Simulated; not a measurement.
**Y_In (+1) in a 80-atom cell of In2O3 (R-3c)**

Wanted: the geometry of Y_In at charge +1 in In2O3 (R-3c), and the states that it brings. We take a cell of 80 host atoms with 1 In taken out and 1 Y put in.

Calculated with an electronic-structure code; plane-wave PAW DFT, r2SCAN; relaxation and single points of a defect supercell at fixed charge in a uniform background.

## (1) Starting point

The cell holds 80 atoms: 31 In, 1 Y and 48 O. Its edges and angles: a = 11.607 Å, b = 11.607 Å, c = 11.607 Å, α = 56.7°, β = 56.7°, γ = 56.7°. It derives from In2O3 (space group R-3c). Nearest the centre at fractional (0.429, 0.429, 0.429): Y2 at 0.00 Å, O50 at 2.13 Å, O28 at 2.13 Å, O19 at 2.13 Å, O27 at 2.26 Å, O16 at 2.26 Å, O45 at 2.26 Å, In1 at 3.12 Å. The cell carries charge +1.

Coordinates:

```xyz
80
Lattice="5.5087 3.1804 9.7090 -5.5087 3.1804 9.7090 0.0000 -6.3609 9.7090" Properties=species:S:1:pos:R:3 pbc="T T T"
In    0.0000    0.0000    9.3634
Y     0.0000    0.0000   12.4819
In    0.0000    0.0000    5.2001
In    0.0000    0.0000    2.0816
O    -1.9374   -0.1753    6.0681
O     0.8169    1.7655    6.0681
O     1.1205   -1.5902    6.0681
O     1.9374    0.1753    8.4954
O    -1.1205    1.5902    8.4954
O    -0.8169   -1.7655    8.4954
In    0.0000   -3.1804   14.2179
In    0.0000   -3.1804   17.3364
In    0.0000   -3.1804   10.0546
In    0.0000   -3.1804    6.9361
O    -1.9374   -3.3557   10.9226
O     0.8169   -1.4149   10.9226
O     1.1205   -4.7707   10.9226
O     1.9374   -3.0052   13.3499
O    -1.1205   -1.5902   13.3499
O    -0.8169   -4.9460   13.3499
In   -2.7543    1.5902   14.2179
In   -2.7543    1.5902   17.3364
In   -2.7543    1.5902   10.0546
In   -2.7543    1.5902    6.9361
O    -4.6918    1.4149   10.9226
O    -1.9374    3.3557   10.9226
O    -1.6338    0.0000   10.9226
O    -0.8169    1.7655   13.3499
O    -3.8749    3.1804   13.3499
O    -3.5713   -0.1753   13.3499
In   -2.7543   -1.5902   19.0724
In   -2.7543   -1.5902   22.1909
In   -2.7543   -1.5902   14.9091
In   -2.7543   -1.5902   11.7906
O    -4.6918   -1.7655   15.7771
O    -1.9374    0.1753   15.7771
O    -1.6338   -3.1804   15.7771
O    -0.8169   -1.4149   18.2044
O    -3.8749    0.0000   18.2044
O    -3.5713   -3.3557   18.2044
In    2.7543    1.5902   14.2179
In    2.7543    1.5902   17.3364
In    2.7543    1.5902   10.0546
In    2.7543    1.5902    6.9361
O     0.8169    1.4149   10.9226
O     3.5713    3.3557   10.9226
O     3.8749    0.0000   10.9226
O     4.6918    1.7655   13.3499
O     1.6338    3.1804   13.3499
O     1.9374   -0.1753   13.3499
In    2.7543   -1.5902   19.0724
In    2.7543   -1.5902   22.1909
In    2.7543   -1.5902   14.9091
In    2.7543   -1.5902   11.7906
O     0.8169   -1.7655   15.7771
O     3.5713    0.1753   15.7771
O     3.8749   -3.1804   15.7771
O     4.6918   -1.4149   18.2044
O     1.6338    0.0000   18.2044
O     1.9374   -3.3557   18.2044
In    0.0000    3.1804   19.0724
In    0.0000    3.1804   22.1909
In    0.0000    3.1804   14.9091
In    0.0000    3.1804   11.7906
O    -1.9374    3.0052   15.7771
O     0.8169    4.9460   15.7771
O     1.1205    1.5902   15.7771
O     1.9374    3.3557   18.2044
O    -1.1205    4.7707   18.2044
O    -0.8169    1.4149   18.2044
In    0.0000    0.0000   23.9269
In    0.0000    0.0000   27.0454
In    0.0000    0.0000   19.7636
In    0.0000    0.0000   16.6451
O    -1.9374   -0.1753   20.6316
O     0.8169    1.7655   20.6316
O     1.1205   -1.5902   20.6316
O     1.9374    0.1753   23.0589
O    -1.1205    1.5902   23.0589
O    -0.8169   -1.7655   23.0589
```

Known beforehand: the electronic dielectric constant, (5.22, 5.22, 4.98), and the static one, (12.14, 12.14, 15.15), computed on the host (DFPT, PBEsol, on the r2SCAN cell), and a cell off the functional's own equilibrium shifts the ionic part.

The cell's shortest repeat is 11.0 Å.

The total moment is held at 1 μB.

## (2) Relaxing the atoms, r2SCAN

Each atom starts 0.05 Å or so off its site in a random direction: a symmetric start keeps its symmetry, and would miss off-centre moves and Jahn–Teller distortions. Forces are taken at one point at (¼, ¼, ¼). The cell holds 1 electron fewer than the neutral one, with a uniform background that keeps it neutral on the whole. The electron count is odd, so at least one spin is unpaired; this run locks the moment at 1 μB.

Contents of qp1_M1.relax/input.yaml:

```yaml
crystal:
  lattice:
    - [2.75434774, 1.59022343, 4.85449674]
    - [-2.75434774, 1.59022343, 4.85449674]
    - [0.0, -3.1804468, 4.85449676]
  atoms:
    - { symbol: In, position: [0.64293421, 0.64293421, 0.64293421] }
    - { symbol: In, position: [0.85706579, 0.85706579, 0.85706579] }
    - { symbol: In, position: [0.35706579, 0.35706579, 0.35706579] }
    - { symbol: In, position: [0.14293421, 0.14293421, 0.14293421] }
    - { symbol: O, position: [0.04658888, 0.75, 0.45341112] }
    - { symbol: O, position: [0.75, 0.45341112, 0.04658888] }
    - { symbol: O, position: [0.45341112, 0.04658888, 0.75] }
    - { symbol: O, position: [0.95341112, 0.25, 0.54658888] }
    - { symbol: O, position: [0.54658888, 0.95341112, 0.25] }
    - { symbol: O, position: [0.25, 0.54658888, 0.95341112] }
  supercell: [2, 2, 2]
  defects: [{ substitution: { at: 1, symbol: "Y" } }]
total_charge: 1
basis:
  ecutwfc: 500
  xc_grid: 2
hamiltonian:
  xc: r2scan
  pseudopotentials: { kind: paw, paw: { folder: soft_1 } }
kpoints:
  mp_grid: { grid: [1, 1, 1], shift: [0.25, 0.25, 0.25] }
magnetization:
  spin_polarized: true
  initial_magnetization: 1
  spin_locking: { lock_magnetization: hard }
scf:
  occupations: { method: fixed }
  max_iter: 60
output:
  forces: true
  charged_corrections:
    epsilon: [5.22, 5.22, 4.98]
    static_epsilon: [12.14, 12.14, 15.15]
relax:
  f_tol: 0.02
  max_steps: 80
  random_displacement: { amplitude: 0.05, seed: 3824 }
checkpoint:
  write: "../qp1_M1.relax.run"
  compress: false
  write_wavefunctions: true
  write_every: 100000
```

The run is started by

```bash
$ dft run input.yaml --threads 4 --pin off --max-ram 15073MiB --backend cpu --events-out ev --progress --plain --runs-dir out
```

Numbers of over 12 decimals in the logs are rounded to 6 here.

What it wrote:

```text
[... repeated set-up lines and file paths are left out, and long positions are rounded to six places ...]
Warning: This run holds its total moment fixed (magnetization.spin_locking.lock_magnetization: hard) and mixes its density by anderson or broyden (scf.mixing.algorithm, typed or taken by auto). [...]
Engine: dft, aarch64-unknown-linux-gnu
Pseudopotentials: kind: paw
Pseudopotential: In, paw, valence charge 13, recommended cutoff 500 eV (meta_gga), soft_1/In.paw
Pseudopotential: Y, paw, valence charge 11, recommended cutoff 500 eV (meta_gga), soft_1/Y.paw
Pseudopotential: O, paw, valence charge 6, recommended cutoff 500 eV (meta_gga), soft_1/O.paw
Functional definition: r2SCAN
  parameter k0 = 0.174
  parameter k1 = 0.065
  parameter a1 = 4.9479
  exchange = r2scan_x(k0 = k0, k1 = k1, a1 = a1)
  correlation = r2scan_c
Crystal: 80 atoms, lattice volume = 1020.616 Å³
Basis set: ecut = 500 eV, 25859 PW (Γ), exchange–correlation on 180×180×180 points (8 copies of the dense FFT grid, shifted against one another)
Bands: 431, of which v1, the nominal top of the filled ones, is band 351 counted from 1 (350 counted from 0)
Symmetry: 1 space group operations
k-points: 1
Non-local potential: In, projectors of the file, l = 0: 2, l = 1: 2, l = 2: 2, l = 3: 1
Non-local potential: Y, projectors of the file, l = 0: 3, l = 1: 2, l = 2: 2, l = 3: 1
Non-local potential: O, projectors of the file, l = 0: 2, l = 1: 2, l = 2: 1
PAW form: soft (Blöchl's): semilocal exchange-correlation on the pseudo side does not see the compensation charge
PAW frozen core: In, regenerated for the run's functional (the file was generated under x = pbe(κ = 0.804, μ = 0.219515), c = pbe(β = 0.066725))
PAW frozen core: Y, regenerated for the run's functional (the file was generated under x = pbe(κ = 0.804, μ = 0.219515), c = pbe(β = 0.066725))
PAW frozen core: O, regenerated for the run's functional (the file was generated under x = pbe(κ = 0.804, μ = 0.219515), c = pbe(β = 0.066725))
PAW one-centre angular grid: In, 590 points (default); XC on 160 Gauss nodes
PAW one-centre angular grid: Y, 590 points (default); XC on 160 Gauss nodes
PAW one-centre angular grid: O, 302 points (default); XC on 160 Gauss nodes
Initial density: superposition of atomic densities (chi_scale 0.1, normalization cell, long waves kept (reshape's long-wave potential 0.08 eV rms))
Starting moments: Σ|m| = 1 μB on 80 of 80 sites
Initial wavefunctions: pseudopotential atomic-orbital guess
Functional: x = r2scan, c = r2scan; τ floored in thin density (d = 2e-4 eV/Å³)
SCF iter   1: F=—  HF=-205160.564524 eV  |F-HF|=—  |Δ(HF+E_count)|=         —  Δρ=3.83e-2 (↑3.77e-2 ↓3.83e-2)  dr2=4.71e1  dr2_τ=9.88e-1  dr2_m=7.60e-2  M=1.000 μB ∫|m|=1.063 μB  β_m=1.20  ethr=3.10e-3  ⟨swp⟩=4.0  Hψ=2484  notcnv=0  defer=156
preconditioner: auto → Resta (q_TF=auto, 2.563 Å⁻¹)  ε∞=4.0  [insulator: Δε(μ)=0.011 eV  Ē_g=17.647 eV  n_scr=294 (ndim 8)  ℏωp=30.7 eV  f_vac=0.000  ε∞_Penn≈4.0]
spin=Collinear: Resta preconditioning applied to the charge; magnetization (m = ρ↑ − ρ↓) channel mixes plain (no charge-response kernel on spin).
SCF iter   2: F=—  HF=-205155.796764 eV  |F-HF|=—  |Δ(HF+E_count)|=    4.77e0  Δρ=2.65e-2 (↑2.65e-2 ↓2.64e-2)  dr2=2.23e1  dr2_τ=1.23e-1  dr2_m=1.35e-2  M=1.000 μB ∫|m|=1.189 μB  β_m=1.20  ethr=3.10e-3  ⟨swp⟩=3.0  Hψ=1640  notcnv=0  defer=152  κ⁻¹=1.0e0(r=1)
SCF iter   3: F=—  HF=-205152.922016 eV  |F-HF|=—  |Δ(HF+E_count)|=    2.87e0  Δρ=1.05e-2 (↑9.99e-3 ↓1.05e-2)  dr2=2.87e0  dr2_τ=3.87e-2  dr2_m=2.64e-2  M=1.000 μB ∫|m|=1.264 μB  β_m=1.20  ethr=3.10e-3  ⟨swp⟩=2.5  Hψ=1373  notcnv=0  defer=157  κ⁻¹=9.5e-2(r=2)
SCF iter   4: F=—  HF=-205152.642817 eV  |F-HF|=—  |Δ(HF+E_count)|=   2.79e-1  Δρ=6.88e-3 (↑4.93e-3 ↓6.88e-3)  dr2=9.03e-1  dr2_τ=1.93e-2  dr2_m=5.74e-2  M=1.000 μB ∫|m|=1.259 μB  β_m=1.20  ethr=4.10e-4  ⟨swp⟩=3.0  Hψ=1641  notcnv=0  defer=157  κ⁻¹=3.9e-2(r=3)
SCF iter   5: F=—  HF=-205152.651423 eV  |F-HF|=—  |Δ(HF+E_count)|=   8.61e-3  Δρ=4.22e-3 (↑3.69e-3 ↓4.22e-3)  dr2=3.76e-1  dr2_τ=7.32e-3  dr2_m=8.59e-3  M=1.000 μB ∫|m|=1.244 μB  β_m=1.20  ethr=1.29e-4  ⟨swp⟩=2.0  Hψ=1029  notcnv=0  defer=157  κ⁻¹=1.4e-2(r=4)
SCF iter   6: F=—  HF=-205152.701614 eV  |F-HF|=—  |Δ(HF+E_count)|=   5.02e-2  Δρ=3.02e-3 (↑2.14e-3 ↓3.02e-3)  dr2=1.78e-1  dr2_τ=3.86e-3  dr2_m=1.73e-2  M=1.000 μB ∫|m|=1.249 μB  β_m=1.20  ethr=5.36e-5  ⟨swp⟩=2.0  Hψ=1336  notcnv=0  defer=157  κ⁻¹=5.5e-3(r=5)
SCF iter   7: F=—  HF=-205152.724909 eV  |F-HF|=—  |Δ(HF+E_count)|=   2.33e-2  Δρ=1.63e-3 (↑1.40e-3 ↓1.63e-3)  dr2=6.37e-2  dr2_τ=9.48e-4  dr2_m=1.94e-3  M=1.000 μB ∫|m|=1.232 μB  β_m=1.20  ethr=2.54e-5  ⟨swp⟩=2.0  Hψ=1328  notcnv=0  defer=157  κ⁻¹=1.8e-3(r=6)
SCF iter   8: F=—  HF=-205152.743117 eV  |F-HF|=—  |Δ(HF+E_count)|=   1.82e-2  Δρ=7.51e-4 (↑7.51e-4 ↓7.50e-4)  dr2=1.74e-2  dr2_τ=2.43e-4  dr2_m=4.24e-4  M=1.000 μB ∫|m|=1.235 μB  β_m=1.20  ethr=9.08e-6  ⟨swp⟩=2.0  Hψ=1347  notcnv=0  defer=157  κ⁻¹=7.5e-4(r=7)
SCF iter   9: F=—  HF=-205152.747864 eV  |F-HF|=—  |Δ(HF+E_count)|=   4.75e-3  Δρ=5.44e-4 (↑3.94e-4 ↓5.44e-4)  dr2=6.05e-3  dr2_τ=1.07e-4  dr2_m=4.82e-4  M=1.000 μB ∫|m|=1.231 μB  β_m=1.20  ethr=2.49e-6  ⟨swp⟩=2.5  Hψ=1372  notcnv=0  defer=157  κ⁻¹=1.8e-4(r=8)
SCF iter  10: F=—  HF=-205152.749597 eV  |F-HF|=—  |Δ(HF+E_count)|=   1.73e-3  Δρ=4.32e-4 (↑2.35e-4 ↓4.32e-4)  dr2=3.46e-3  dr2_τ=6.28e-5  dr2_m=3.31e-4  M=1.000 μB ∫|m|=1.230 μB  β_m=1.20  ethr=8.64e-7  ⟨swp⟩=2.0  Hψ=1490  notcnv=0  defer=156  κ⁻¹=9.5e-5(r=8)
SCF iter  11: F=—  HF=-205152.749482 eV  |F-HF|=—  |Δ(HF+E_count)|=   1.15e-4  Δρ=2.49e-4 (↑1.33e-4 ↓2.49e-4)  dr2=1.01e-3  dr2_τ=2.08e-5  dr2_m=1.13e-4  M=1.000 μB ∫|m|=1.230 μB  β_m=1.20  ethr=4.94e-7  ⟨swp⟩=2.0  Hψ=1093  notcnv=0  defer=157  κ⁻¹=1.7e-4(r=8)
SCF iter  12: F=—  HF=-205152.749566 eV  |F-HF|=—  |Δ(HF+E_count)|=   8.37e-5  Δρ=2.05e-4 (↑7.72e-5 ↓2.05e-4)  dr2=7.04e-4  dr2_τ=1.26e-5  dr2_m=8.19e-5  M=1.000 μB ∫|m|=1.230 μB  β_m=1.20  ethr=1.44e-7  ⟨swp⟩=2.0  Hψ=1343  notcnv=0  defer=157  κ⁻¹=2.4e-4(r=8)
SCF iter  13: F=—  HF=-205152.749610 eV  |F-HF|=—  |Δ(HF+E_count)|=   4.41e-5  Δρ=6.40e-5 (↑5.29e-5 ↓6.40e-5)  dr2=9.68e-5  dr2_τ=1.75e-6  dr2_m=6.98e-6  M=1.000 μB ∫|m|=1.230 μB  β_m=1.20  ethr=1.00e-7  ⟨swp⟩=2.0  Hψ=1331  notcnv=0  defer=157  κ⁻¹=1.5e-4(r=8)
SCF iter  14: F=—  HF=-205152.749649 eV  |F-HF|=—  |Δ(HF+E_count)|=   3.95e-5  Δρ=4.26e-5 (↑2.28e-5 ↓4.26e-5)  dr2=3.48e-5  dr2_τ=6.27e-7  dr2_m=3.29e-6  M=1.000 μB ∫|m|=1.230 μB  β_m=1.20  ethr=1.38e-8  ⟨swp⟩=2.0  Hψ=1412  notcnv=0  defer=157  κ⁻¹=1.7e-4(r=8)
[...]
SCF iter   6: F=—  HF=-205154.204152 eV  |F-HF|=—  |Δ(HF+E_count)|=   8.13e-7  Δρ=7.10e-6 (↑6.24e-6 ↓7.10e-6)  dr2=1.24e-6  dr2_τ=2.28e-8  dr2_m=5.07e-8  M=1.000 μB ∫|m|=1.230 μB  β_m=1.20  ethr=1.91e-9  ⟨swp⟩=2.0  Hψ=1365  notcnv=0  defer=146  κ⁻¹=1.4e-3(r=5)
SCF iter   7: F=—  HF=-205154.204153 eV  |F-HF|=—  |Δ(HF+E_count)|=   4.35e-7  Δρ=5.00e-6 (↑3.58e-6 ↓5.00e-6)  dr2=7.03e-7  dr2_τ=8.21e-9  dr2_m=2.84e-8  M=1.000 μB ∫|m|=1.230 μB  β_m=1.20  ethr=1.76e-10  ⟨swp⟩=2.5  Hψ=1414  notcnv=0  defer=146  κ⁻¹=4.3e-4(r=6)
SCF iter   8: F=—  HF=-205154.204153 eV  |F-HF|=—  |Δ(HF+E_count)|=   1.55e-7  Δρ=3.31e-6 (↑2.43e-6 ↓3.31e-6)  dr2=3.49e-7  dr2_τ=3.03e-9  dr2_m=1.24e-8  M=1.000 μB ∫|m|=1.230 μB  β_m=1.20  ethr=1.00e-10  ⟨swp⟩=2.0  Hψ=1371  notcnv=0  defer=146  κ⁻¹=8.7e-5(r=7)
SCF iter   9: F=—  HF=-205154.204153 eV  |F-HF|=—  |Δ(HF+E_count)|=   3.60e-8  Δρ=2.80e-6 (↑1.37e-6 ↓2.80e-6)  dr2=1.78e-7  dr2_τ=2.20e-9  dr2_m=1.50e-8  M=1.000 μB ∫|m|=1.230 μB  β_m=1.20  ethr=4.98e-11  ⟨swp⟩=2.0  Hψ=1078  notcnv=0  defer=146  κ⁻¹=5.5e-5(r=8)
SCF iter  10: F=—  HF=-205154.204153 eV  |F-HF|=—  |Δ(HF+E_count)|=   8.38e-9  Δρ=1.61e-6 (↑8.63e-7 ↓1.61e-6)  dr2=4.33e-8  dr2_τ=8.90e-10  dr2_m=5.52e-9  M=1.000 μB ∫|m|=1.230 μB  β_m=1.20  ethr=1.43e-11  ⟨swp⟩=3.0  Hψ=2158  notcnv=0  κ⁻¹=8.8e-5(r=8)
SCF iter  11: F=—  HF=-205154.204153 eV  |F-HF|=—  |Δ(HF+E_count)|=   3.67e-9  Δρ=1.16e-6 (↑4.32e-7 ↓1.16e-6)  dr2=1.75e-8  dr2_τ=3.88e-10  dr2_m=2.71e-9  M=1.000 μB ∫|m|=1.230 μB  β_m=1.20  ethr=6.18e-12  ⟨swp⟩=2.5  Hψ=1572  notcnv=0  κ⁻¹=1.1e-4(r=8)
SCF iter  12: F=-205154.204153 eV  HF=-205154.204153 eV  |F-HF|=3.35e-9  |Δ(HF+E_count)|=   3.96e-9  Δρ=4.03e-7 (↑3.25e-7 ↓4.03e-7)  dr2=2.91e-9  dr2_τ=5.15e-11  dr2_m=9.96e-11  M=1.000 μB ∫|m|=1.230 μB  ethr=2.50e-12  ⟨swp⟩=2.0  Hψ=1569  notcnv=0
SCF 6 converged in 12 iterations: F = -205154.204153 eV  dr2 = 2.91e-9
relax step   6: F+E_penalty+E_count = -205154.20415279 eV  Δ(F+E_penalty+E_count) = -8.282e-5 eV  max|allowed force component| = 4.390e-3 eV/Å  Δτ_max = 0.0011 Å  (12 SCF iters, accepted)
NSCF: frozen V_eff on 1 k-points
the band table was solved once a step of the walk had ended and its energy, with any forces and stress, was formed, with the checks that follow a solve (3361 applications of the Hamiltonian). They found nothing against the state; [...]
iter 1 solved again at ethr=1.00e-12 eV; its pass at ethr=3.10e-3 eV (dr2=3.07e-9 eV) is discarded
SCF iter   1: F=—  HF=-205154.204153 eV  |F-HF|=—  |Δ(HF+E_count)|=         —  Δρ=4.04e-7 (↑3.25e-7 ↓4.04e-7)  dr2=2.92e-9  dr2_τ=5.16e-11  dr2_m=1.01e-10  M=1.000 μB ∫|m|=1.230 μB  β_m=1.20  ethr=1.00e-12  ⟨swp⟩=2.0  Hψ=3087  notcnv=0
SCF iter   2: F=-205154.204153 eV  HF=-205154.204153 eV  |F-HF|=1.63e-9  |Δ(HF+E_count)|=   1.89e-9  Δρ=3.45e-7 (↑2.63e-7 ↓3.45e-7)  dr2=2.02e-9  dr2_τ=2.79e-11  dr2_m=4.78e-11  M=1.000 μB ∫|m|=1.230 μB  ethr=1.00e-12  ⟨swp⟩=1.0  Hψ=870  notcnv=0
SCF 7 converged in 2 iterations: F = -205154.204153 eV  dr2 = 2.02e-9
NSCF: frozen V_eff on 1 k-points
the band table was solved once a step of the walk had ended and its energy, with any forces and stress, was formed, with the checks that follow a solve (2385 applications of the Hamiltonian). They found nothing against the state; [...]
SCF converged after 2 iterations
Stability not checked: this state was not tested for a lower state beside it, because the mixer in use, unlike msr1, does not test its closes by its own steps (another_mixer; see scf.mixing.algorithm and scf.lower_state_search)
Magnetization: 1.0000 μB (351.0000 up, 350.0000 down)
Absolute magnetization: 1.2346 μB (∫|ρ↑−ρ↓|, with the PAW one-centre terms)
Spin contamination: 0.0009 ħ² per cell (⟨S²⟩ above its minimum at these occupations)
Per-site moments (μB) at R_I (Å): [(0.00157728, 0.876397), (0.00017791, 0.903143), (0.00115502, 0.877702), [... 77 left out ...]
Free energy (F): -205154.204153 eV
Harris-Foulkes:  -205154.204153 eV  (|F-HF|=1.63e-9)
Internal energy: -205154.204153 eV  (E = F + TS)
E sigma→0 (E₀):  -205154.204153 eV
Fermi energy:    8.483037 (↑ 8.446335, ↓ 8.483037) eV
--- Per-component energies (eV) ---
  E_band       = -290.350436
  E_kinetic    = 15294.922856
  E_local      = -44798.216820  (includes V_loc(G=0)·N_el)
  E_nonlocal   = 12754.094555
  E_hartree    = 17620.550011
  E_xc         = -7600.071925
  E_vxc        = -7976.269597  (∫ρ·V_xc dr)
  E_paw        = -142208.059472  (= ΣΔE_a)
  E_vpaw       = -11317.908732  (= ΣTr[D̂ρ^β])
  E_aug_tail   = 0.009697  (compensation charges beyond the density's cutoff)
  E_vtau       = 511.917594  (kinetic-family band-sum trace: ∫τ·v_τ [+ j·A + Jᵃ·Aᵃ] dr)
  E_ewald      = -56245.677966
  E_core_change = 28.244910  (= ΣΔE_core)
  E_smearing   = -0.000000  (= −TS)
  E_closure    = -0.000000  (closes the sum)
  E_deformation_potential = 17.795345  (in the stress; not in F)
  Σ components = -205154.204153   (vs F -205154.204153, Δ=0.00e0)
--- Forces (eV/Å), atoms counted from 1 ---
  atom   1  In     0.00055702     0.00198745     0.00387956
  atom   2  Y     -0.00215069    -0.00130409     0.00389484
  [... 13 atoms left out ...]
  atom  16  O      0.00005105    -0.00216517    -0.00223712
  [... 2 atoms left out ...]
  atom  19  O      0.00143433     0.00246960    -0.00153383
  [... 7 atoms left out ...]
  atom  27  O     -0.00014887     0.00163639     0.00036666
  atom  28  O      0.00070902     0.00022277    -0.00179183
  [... 5 atoms left out ...]
  atom  34  In    -0.00046165    -0.00075521    -0.00113309
  [... 10 atoms left out ...]
  atom  45  O      0.00065074     0.00119564    -0.00102098
  [... 4 atoms left out ...]
  atom  50  O      0.00154762     0.00050862    -0.00005798
  [... 13 atoms left out ...]
  atom  64  In    -0.00003059     0.00080134    -0.00278937
  [... 16 atoms left out ...]
  max |Σ_I F_I| component: 7.58e-4 eV/Å
--- Charged-cell corrections in eV (Makov–Payne, q = +1.000 e, ε = [12.140, 12.140, 15.150]) ---
  F (periodic)     = -205154.204153  (uncorrected; the corrections below are reported, never added to it)
  E_corr1          = +0.158000  (monopole, q²α_M/2ε̄L, of the cell on which ε is isotropic)
  F Makov-Payne    = -205154.046153  (F + E_corr1; no measured alignment; for a localised charge, not one spread in a band: unchecked)
  no potential alignment in this run, which stands beside a crystal: run the host's input off dft write-host-input, and read the two finished runs by dft place-levels (neither reads a slab, a wire or a sheet, whose cell leaves a vacuum)
--- Band table (eV) ---
  k-point 0 ↑: bands = ["-32.1001", "-12.0903", "-12.0834", "-11.9785", [... 423 left out ...] "19.5872", "19.6388", "19.6675", "19.8074"]
  k-point 0 ↓: bands = ["-32.0999", "-12.0821", "-12.0779", "-11.9738", [... 423 left out ...] "19.5951", "19.6510", "19.6757", "19.8155"]
--- Relaxed structure (6 steps of the walk, 6 accepted, 0 SCFs on fresh bases) ---
  F+E_penalty+E_count = -205154.20415279 eV   max|allowed force component| = 4.390e-3 eV/Å
  atoms:
    - { symbol: In, position: [0.320226, 0.321232, 0.321654] }
    - { symbol: Y, position: [0.429761, 0.430982, 0.431171] }
    [... 13 atoms left out ...]
    - { symbol: O, position: [0.375659, 0.223038, 0.523911] }
    [... 2 atoms left out ...]
    - { symbol: O, position: [0.265093, 0.477024, 0.634436] }
    [... 7 atoms left out ...]
    - { symbol: O, position: [0.222489, 0.523102, 0.376919] }
    - { symbol: O, position: [0.476940, 0.633299, 0.267058] }
    [... 5 atoms left out ...]
    - { symbol: In, position: [0.067329, 0.571728, 0.573602] }
    [... 10 atoms left out ...]
    - { symbol: O, position: [0.522506, 0.376527, 0.223864] }
    [... 4 atoms left out ...]
    - { symbol: O, position: [0.632600, 0.266239, 0.477764] }
    [... 13 atoms left out ...]
    - { symbol: In, position: [0.571341, 0.573412, 0.069015] }
    [... 16 atoms left out ...]
```

Elapsed: 20 min, on 4 threads of Arm Neoverse V1, shared host; peak memory 6.7 GiB.

Step by step:

```csv
step,energy less that of the first step (eV),largest force component (eV/Å)
1,0.0000,1.6342
2,-1.1667,0.5179
3,-1.4497,0.0750
4,-1.4539,0.0488
5,-1.4544,0.0118
6,-1.4545,0.0044
```

The atoms that moved most (Å, from the sites as typed, ahead of the random displacement, the mean shift of all atoms taken out):

```csv
atom,dx,dy,dz,length
O19,-0.045,-0.080,0.015,0.092
O28,-0.042,0.072,0.022,0.087
O50,0.083,0.001,0.015,0.084
Y2,-0.004,0.000,0.061,0.061
O27,-0.020,-0.021,-0.024,0.038
O16,0.026,-0.008,-0.023,0.036
In21,-0.023,0.019,0.019,0.036
In11,0.000,-0.030,0.018,0.035
```

The largest force component ends at 0.0044 eV/Å, within the tolerance of 0.02 eV/Å. The energy fell by 1.45 eV, counted from the randomly displaced start.

Neighbours of Y2 at the end:

```csv
atom,distance (Å)
O28,2.189
O50,2.192
O19,2.194
O45,2.329
O27,2.329
O16,2.334
In1,3.192
In64,3.295
In34,3.297
In54,3.303
```

[end of part 1 of 2]

[Logs are printed without paths, hosts, clocks, repeated set-up lines and the standing remarks that a program may print on its own settings, such as how far it seeks lower states.]

[Hosts, paths, dates, database ids (printed as entryN), source tags and the programs' standing remarks are cut or masked in the printed files.]

[A defect's name tells the site on which it was built; relaxed atoms can leave that site.]

[For some hosts the program warned that the k-mesh of the response run may be too coarse for force constants and the static dielectric constant; such warnings are not shown here.]
